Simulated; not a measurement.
# Quasiparticle gap of SbSI (Pna2_1), part 2 of 2

Wanted: the gap of SbSI (Pna2_1) with a many-body correction, and the time that it takes.

HSE06, then G0W0 on it, plane waves, PAW. Known limits of the many-body steps: finite bands, screening cutoff and k mesh; no spin-orbit coupling in G0W0.

So far. Step 2 (The starting point: HSE06): Over mesh and listed points the gap is 2.356 eV, from k = (0.500, 0.000, 0.150) to k = (0.500, 0.500, 0.000). The least direct gap found is 2.532 eV, at k = (0.500, 0.500, 0.000). On the 2×2×4 mesh alone the same run gives 2.468 eV, so that mesh misses an edge of HSE06: 2.468 − 2.356 = +0.112 eV.

In doubt: masses and optical values from hybrid runs of this build are listed as unsure (step 3), which bears on the screening that GW takes from such a start.

## (3) G0W0 on the 2×2×4 mesh

G0W0 replaces the xc potential by a self-energy built once from the orbitals of the start. Levels are corrected in the window of bands that the input names, at points of the mesh.

This step: G0W0 on HSE06, plane waves, PAW.

input.yaml reads:

```yaml
crystal:
  lattice:
    - [9.150549, 0.0, 0.0]
    - [0.0, 10.702902, 0.0]
    - [0.0, 0.0, 4.14322]
  atoms:
    - { symbol: Sb, position: [0.604376, 0.377816, 0.281016] }
    - { symbol: Sb, position: [0.395624, 0.622184, 0.781016] }
    - { symbol: Sb, position: [0.895624, 0.877816, 0.781016] }
    - { symbol: Sb, position: [0.104376, 0.122184, 0.281016] }
    - { symbol: S, position: [0.350023, 0.459803, 0.267326] }
    - { symbol: S, position: [0.649977, 0.540197, 0.767326] }
    - { symbol: S, position: [0.149977, 0.959803, 0.767326] }
    - { symbol: S, position: [0.850023, 0.040197, 0.267326] }
    - { symbol: I, position: [0.009848, 0.68223, 0.260958] }
    - { symbol: I, position: [0.990152, 0.31777, 0.760958] }
    - { symbol: I, position: [0.490152, 0.18223, 0.760958] }
    - { symbol: I, position: [0.509848, 0.81777, 0.260958] }
kpoints:
  mp_grid: { grid: [2, 2, 4] }
hamiltonian:
  xc: hse06
scf:
  occupations: { method: fixed }
gw:
  n_empty_bands: 428
  ecut_chi: 60
  qp_bands: [v4, c4]
  qp_kpoints: band_edges
  screening: { model: contour_deformation }
```

Command:

```bash
> dft run input.yaml --threads 24 --pin off --max-ram 82944MiB --backend cuda --events-out ev --progress --plain --runs-dir out --devices 1 --max-vram 78GiB
```

Numbers of over 12 decimals in the logs are rounded to 6 here.

The log of the run:

```text
GPUs: using 1 of 1 available (devices: 1).
[...]
Crystal: 12 atoms, lattice volume = 405.776 Å³
Basis set: ecut = 420 eV, 7949 PW (Γ)
Bands: 92, of which v1, the nominal top of the filled ones, is band 76 counted from 1 (75 counted from 0)
Symmetry: 4 space group operations
[...]
k-points: 12 of 16 (time reversal used)
[...]
SCF iter   1: F=—  HF=-59601.643365 eV  |F-HF|=—  |Δ(HF+E_count)|=         —  Δρ=1.27e-3  dr2=6.61e-3  ethr=1.77e-3  ⟨swp⟩=11.6  Hψ=4878  notcnv=0
[...]
SCF iter   2: F=—  HF=-59601.649252 eV  |F-HF|=—  |Δ(HF+E_count)|=   5.89e-3  Δρ=7.43e-4  dr2=4.00e-3  ethr=4.35e-6  ⟨swp⟩=6.7  Hψ=4044  notcnv=0  defer=3
[...]
SCF iter   4: F=-59601.649780 eV  HF=-59601.649677 eV  |F-HF|=1.02e-4  |Δ(HF+E_count)|=   4.80e-4  Δρ=1.96e-4  dr2=1.21e-4  ethr=5.63e-7  ⟨swp⟩=3.4  Hψ=2730  notcnv=0
SCF 1 stopped early in 4 iterations: F = -59601.649780 eV  dr2 = 1.21e-4
[...]
Frozen-core exchange: fock
[...]
hybrid outer 1: dexx = +3.534e-2 eV, tail = 2.19e-4 eV
[...]
SCF 3 converged in 4 iterations: F = -59638.931971 eV  dr2 = 2.79e-8
[...]
3    80      7.6060    -8.7529    -3.2544   -12.3983  0.7892     7.9992     7.9970  root
     4    73      4.2289   -16.8531     1.7553   -15.1706  0.7683     4.3016     4.3017  root
     4    74      4.2289   -16.8531     1.7553   -15.1706  0.7683     4.3016     4.3017  root
     4    75      4.3208   -16.7159     1.6017   -15.1785  0.7715     4.3851     4.3852  root
     4    76      4.3208   -16.7159     1.6017   -15.1785  0.7715     4.3851     4.3852  root
     4    77      7.7064    -9.1225    -3.1979   -12.7129  0.7888     8.1010     8.0988  root
     4    78      7.7064    -9.1225    -3.1979   -12.7129  0.7888     8.1010     8.0988  root
     4    79      7.9629    -9.5340    -3.1807   -13.1687  0.7864     8.4198     8.4168  root
     4    80      7.9629    -9.5340    -3.1807   -13.1687  0.7864     8.4198     8.4168  root
     5    73      3.9465   -17.1527     2.2409   -14.9010  0.7599     3.9357     3.9357  root
     5    74      3.9465   -17.1527     2.2409   -14.9010  0.7599     3.9357     3.9357  root
     5    75      4.4062   -17.0846     1.7397   -15.4083  0.7711     4.4695     4.4696  root
     5    76      4.4062   -17.0846     1.7397   -15.4083  0.7711     4.4695     4.4696  root
     5    77      7.8800    -8.7448    -3.1583   -12.2722  0.7892     8.2510     8.2491  root
     5    78      7.8800    -8.7448    -3.1583   -12.2722  0.7892     8.2510     8.2491  root
     5    79      7.9120    -8.6258    -3.2506   -12.2296  0.7918     8.2669     8.2651  root
     5    80      7.9120    -8.6258    -3.2506   -12.2296  0.7918     8.2669     8.2651  root
     6    73      4.0073   -17.3376     2.0551   -15.3558  0.7632     4.0805     4.0807  root
     6    74      4.0073   -17.3376     2.0551   -15.3558  0.7632     4.0805     4.0807  root
     6    75      4.4769   -17.0843     1.8239   -15.3142  0.7701     4.5306     4.5307  root
     6    76      4.4769   -17.0843     1.8239   -15.3142  0.7701     4.5306     4.5307  root
     6    77      7.4956    -9.4702    -3.0885   -12.9958  0.7903     7.9353     7.9327  root
     6    78      7.4956    -9.4702    -3.0885   -12.9958  0.7903     7.9353     7.9327  root
     6    79      7.5449    -8.9294    -3.2763   -12.5872  0.7903     7.9285     7.9265  root
     6    80      7.5449    -8.9294    -3.2763   -12.5872  0.7903     7.9285     7.9265  root
     7    73      4.2310   -16.8028     1.6490   -15.2232  0.7703     4.3002     4.3003  root
     7    74      4.2310   -16.8028     1.6490   -15.2232  0.7703     4.3002     4.3003  root
     7    75      4.4265   -16.8332     1.6272   -15.2794  0.7721     4.4998     4.4999  root
     7    76      4.4265   -16.8332     1.6272   -15.2794  0.7721     4.4998     4.4999  root
     7    77      7.3679    -8.9262    -3.1084   -12.4001  0.7940     7.7351     7.7334  root
     7    78      7.3679    -8.9262    -3.1084   -12.4001  0.7940     7.7351     7.7334  root
     7    79      7.9557    -9.3599    -3.2020   -13.0077  0.7877     8.4043     8.4014  root
     7    80      7.9557    -9.3599    -3.2020   -13.0077  0.7877     8.4043     8.4014  root
     9    73      4.4082   -16.9915     1.6226   -15.4483  0.7743     4.4875     4.4876  root
     9    74      4.4082   -16.9915     1.6226   -15.4483  0.7743     4.4875     4.4876  root
     9    75      4.4463   -17.0324     1.7907   -15.3018  0.7696     4.5063     4.5064  root
     9    76      4.4463   -17.0324     1.7907   -15.3018  0.7696     4.5063     4.5064  root
     9    77      6.9779    -8.9055    -3.1104   -12.3943  0.7973     7.3581     7.3563  root
     9    78      6.9779    -8.9055    -3.1104   -12.3943  0.7973     7.3581     7.3563  root
     9    79      7.7504    -9.8618    -3.0468   -13.3957  0.7876     8.2407     8.2374  root
[...]
10    77      7.6299    -9.2310    -3.1547   -12.7805  0.7897     8.0270     8.0248  root
    10    78      7.6759    -9.1838    -3.1837   -12.7626  0.7888     8.0730     8.0708  root
    10    79      8.3372   -10.0857    -3.2186   -13.7980  0.7820     8.8349     8.8309  root
    10    80      8.3424    -9.2177    -3.4454   -13.1131  0.7805     8.7958     8.7923  root
    11    73      4.1113   -16.9182     1.9087   -15.0449  0.7664     4.1467     4.1467  root
    11    74      4.1113   -16.9182     1.9087   -15.0449  0.7664     4.1467     4.1467  root
    11    75      4.1146   -16.9262     1.9249   -15.0307  0.7663     4.1440     4.1440  root
    11    76      4.1146   -16.9262     1.9249   -15.0307  0.7663     4.1440     4.1440  root
    11    77      7.9523    -8.9852    -3.1977   -12.5786  0.7884     8.3503     8.3481  root
    11    78      7.9523    -8.9852    -3.1977   -12.5786  0.7884     8.3503     8.3481  root
    11    79      8.0094    -8.9928    -3.2094   -12.5997  0.7878     8.4091     8.4068  root
    11    80      8.0094    -8.9928    -3.2094   -12.5997  0.7878     8.4091     8.4068  root
```

It took 45 s on 1 × NVIDIA GB200 (shared by 2 runs) with 24 threads of Arm Neoverse V2, shared host; peak memory 3.7 GiB; 2.6 min of CPU time.

This step gave:

* bands summed: 504
* RPA ε∞ on this mesh (eigenvalues): 4.044, 5.877, 8.514
* plane waves in the screening matrix: 443
* q-points in the mesh: 16
* G0W0 gap over the corrected points: 2.756 eV
* k of the valence top: 0, 0, 0.25
* k of the conduction bottom: -0.5, -0.5, 0
* starting gap on the mesh: 2.468 eV
* Z at the valence top: 0.7731
* Z at the conduction bottom: 0.7973
* least direct G0W0 gap over the corrected points: 2.850 eV

Over 10 of 12 irreducible mesh points the G0W0 gap is 2.756 eV, from k = (0.000, 0.000, 0.250) to k = (-0.500, -0.500, 0.000). The HSE06 gap of this run on the mesh is 2.468 eV. The two states that bound the G0W0 gap lie that far apart at the start, so the correction of the gap is 2.756 − 2.468 = +0.288 eV.

Labels follow the order of the start: v1 is the top filled band, c1 the lowest empty one; levels that stay degenerate share a row, the window can cut a multiplet, doubted levels are not marked in this list, bands outside the window were not corrected, and the list may be a part of the corrected levels. Levels before and after the correction, in eV, zero at the valence-band top of each column:

```csv
,conduction bottom,valence top
HSE06,2.47,0.00
G0W0,2.76,0.00
```

```csv
,level,occupation,energy (eV)
HSE06,(0 0 0.25) v3,2,-0.141
HSE06,(0 0 0.25) v2,2,-0.126
HSE06,(0 0 0.25) v1,2,0.000
HSE06,(0 0 0.25) c1,0,2.918
HSE06,(0 0 0.25) c2,0,3.397
HSE06,(0 0 0.25) c3,0,3.401
HSE06,(-0.5 -0.5 0) v3,2,-0.102
HSE06,(-0.5 -0.5 0) v2-v1,2,-0.064
HSE06,(-0.5 -0.5 0) c1-c2,0,2.468
HSE06,(-0.5 -0.5 0) c3,0,3.241
G0W0,(0 0 0.25) v3,2,-0.150
G0W0,(0 0 0.25) v2,2,-0.135
G0W0,(0 0 0.25) v1,2,0.000
G0W0,(0 0 0.25) c1,0,3.204
G0W0,(0 0 0.25) c2,0,3.754
G0W0,(0 0 0.25) c3,0,3.746
G0W0,(-0.5 -0.5 0) v3,2,-0.112
G0W0,(-0.5 -0.5 0) v2-v1,2,-0.094
G0W0,(-0.5 -0.5 0) c1-c2,0,2.756
G0W0,(-0.5 -0.5 0) c3,0,3.637
```

The parts of the quasiparticle energy for the two states that bound the G0W0 gap, in eV on the run's own scale (QP = start + Σx + Σc − Vxc, with Σc at the quasiparticle energy):

```csv
edge,k,band,start,Σx,Σc,Vxc,Z,QP
valence top,"(0.000, 0.000, 0.250)",76,4.510,−17.038,1.610,−15.518,0.773,4.600
conduction bottom,"(-0.500, -0.500, 0.000)",77,6.978,−8.905,−3.110,−12.394,0.797,7.356
```

For a hybrid start, Vxc holds its share of exact exchange.

## (4) The runs together

Each gap is the least one over the points named; times are wall times on shared hosts, not benchmarks. A G0W0 time includes the run's own self-consistent start. Runs with listed points see these and the mesh alone, so an edge that moves elsewhere is missed. Symmetry makes (0.500, 0.500, 0.000) and (-0.500, -0.500, 0.000) one point.

```csv
level,mesh,"files, cutoff","bands summed, screening",points,gap (eV),valence top,conduction bottom,least direct gap (eV),time
HSE06,2×2×4,"soft_2 PAW, 420 eV",-,mesh and listed points,2.356,"(0.500, 0.000, 0.150)","(0.500, 0.500, 0.000)",2.532,13 s
G0W0@HSE06,2×2×4,"soft_2 PAW, 420 eV","504, 60 eV",10 of 12 irreducible mesh points,2.756,"(0.000, 0.000, 0.250)","(-0.500, -0.500, 0.000)",2.850,45 s
```

Computed less measured, in eV, for the reports listed at the start; nothing is added to the computed values:

```csv
row,computed (eV),2 eV (quoted 2022)
"HSE06, gap",2.356,+0.356
"G0W0@HSE06, gap",2.756,+0.756
"G0W0@HSE06, least direct gap",2.850,+0.850
```

## (5) What came out

```
HSE06 gap over mesh and listed points                : 2.356 eV, from k = (0.500, 0.000, 0.150) to k = (0.500, 0.500, 0.000)
G0W0@HSE06 gap over 10 of 12 irreducible mesh points : 2.756 eV, from k = (0.000, 0.000, 0.250) to k = (-0.500, -0.500, 0.000)
GW settings                                          : 2×2×4 mesh, 428 empty bands, screening to 60 eV
known limits                                         : finite bands, screening cutoff and k mesh; no spin-orbit coupling in G0W0
```

Over 10 of 12 irreducible mesh points the G0W0 gap is 2.756 eV, from k = (0.000, 0.000, 0.250) to k = (-0.500, -0.500, 0.000). The HSE06 gap of this run on the mesh is 2.468 eV. The two states that bound the G0W0 gap lie that far apart at the start, so the correction of the gap is 2.756 − 2.468 = +0.288 eV. The valence state moves by 4.600 − 4.510 = +0.090 eV and the conduction state by 7.356 − 6.978 = +0.378 eV, on the run's own scale; how far single levels stand from their limit in bands is not shown. Over mesh and listed points, HSE06 puts the valence top at k = (0.500, 0.000, 0.150), where no G0W0 correction was computed. The G0W0 gap over the whole zone is therefore not known from this run; at its settings it can only be equal to or under the 2.756 eV found, and no correction is carried over from another point. For the start itself the gap is 2.356 eV over mesh and listed points and 2.468 eV on the mesh of the G0W0 run. No second run with other bands and screening cutoff is shown, so the distance to the basis limit is not known. On another start, G0W0@LDA runs of this series (2×2×4 mesh, soft_2 PAW; not shown as steps) give 2.363 eV with 227 bands and 30 eV, 2.405 eV with 504 bands and 60 eV and 2.459 eV with 997 bands and 100 eV. G0W0 on other starts in this series, not shown as steps and not all at these settings: 2.405 eV on LDA (2×2×4, soft_2 PAW, 504 bands, 60 eV) and 2.947 eV on PBE0 (2×2×4, soft_2 PAW, 504 bands, 60 eV). Two runs of this series at another level, not shown as steps, test spin-orbit coupling. LDA+SOC against LDA: 1.333 − 1.545 = −0.212 eV, with the same mesh, set of files (read in its fully relativistic form for the spin-orbit run) and cutoff, and both edges at the same k points. The spin-orbit run sees mesh and listed points alone, so its gap is an upper bound: the coupling can move an edge off these points, the more so as this crystal has no centre of inversion, and the change over the zone, its sign included where it is small, is not known. What spin-orbit coupling does to the G0W0 levels was not computed, so no sum with the G0W0 gap is formed. Against experiment, G0W0@HSE06 at 2.756 eV lies +0.756 eV from 2 eV (quoted 2022). The differences hold parts that these runs do not separate: finite bands, cutoffs and mesh, points of the zone that were not corrected, the start of G0W0, spin-orbit coupling missing from it, static nuclei, no electron-hole attraction, a cell that is not a measured one, and what each experiment reads as the gap. How much each gives is not known from the steps shown. The G0W0 runs are scalar-relativistic. No pair of G0W0 runs that differ in the mesh alone is shown (2×2×4 is a supercell whose nearest images lie 17 Å apart), so the error from the mesh is not known here. G0W0 is shown with one set of atomic data (soft_2 PAW), so the error from the files is not known here.

[Paths, hosts, dates, memory and timing lines, banners, echoed tables and standing remarks are left out of the program output.]

[Logs are printed without paths, hosts, clocks, repeated set-up lines and the standing remarks that a program may print on its own settings, such as how far it seeks lower states.]

[Runs of the session that timed out or met a known fault of the program may be left out.]

[Cells called generated may have been cut or substituted from an entry of the Crystallography Open Database or the Materials Project.]

[Hosts, paths, dates, database ids (printed as entryN), source tags and the programs' standing remarks are cut or masked in the printed files.]

[Where an RPA ε∞ is given, it is that of the G0W0 mesh and is not shown converged in it. Names of k-points follow the symmetry that the program found, which can be lower than the space group named. Band edges on a path are those of the sampled points; other points can move an edge, and change direct to indirect where valleys lie close.]

[Hybrid gaps are those of their k-mesh and are not shown converged in it.]
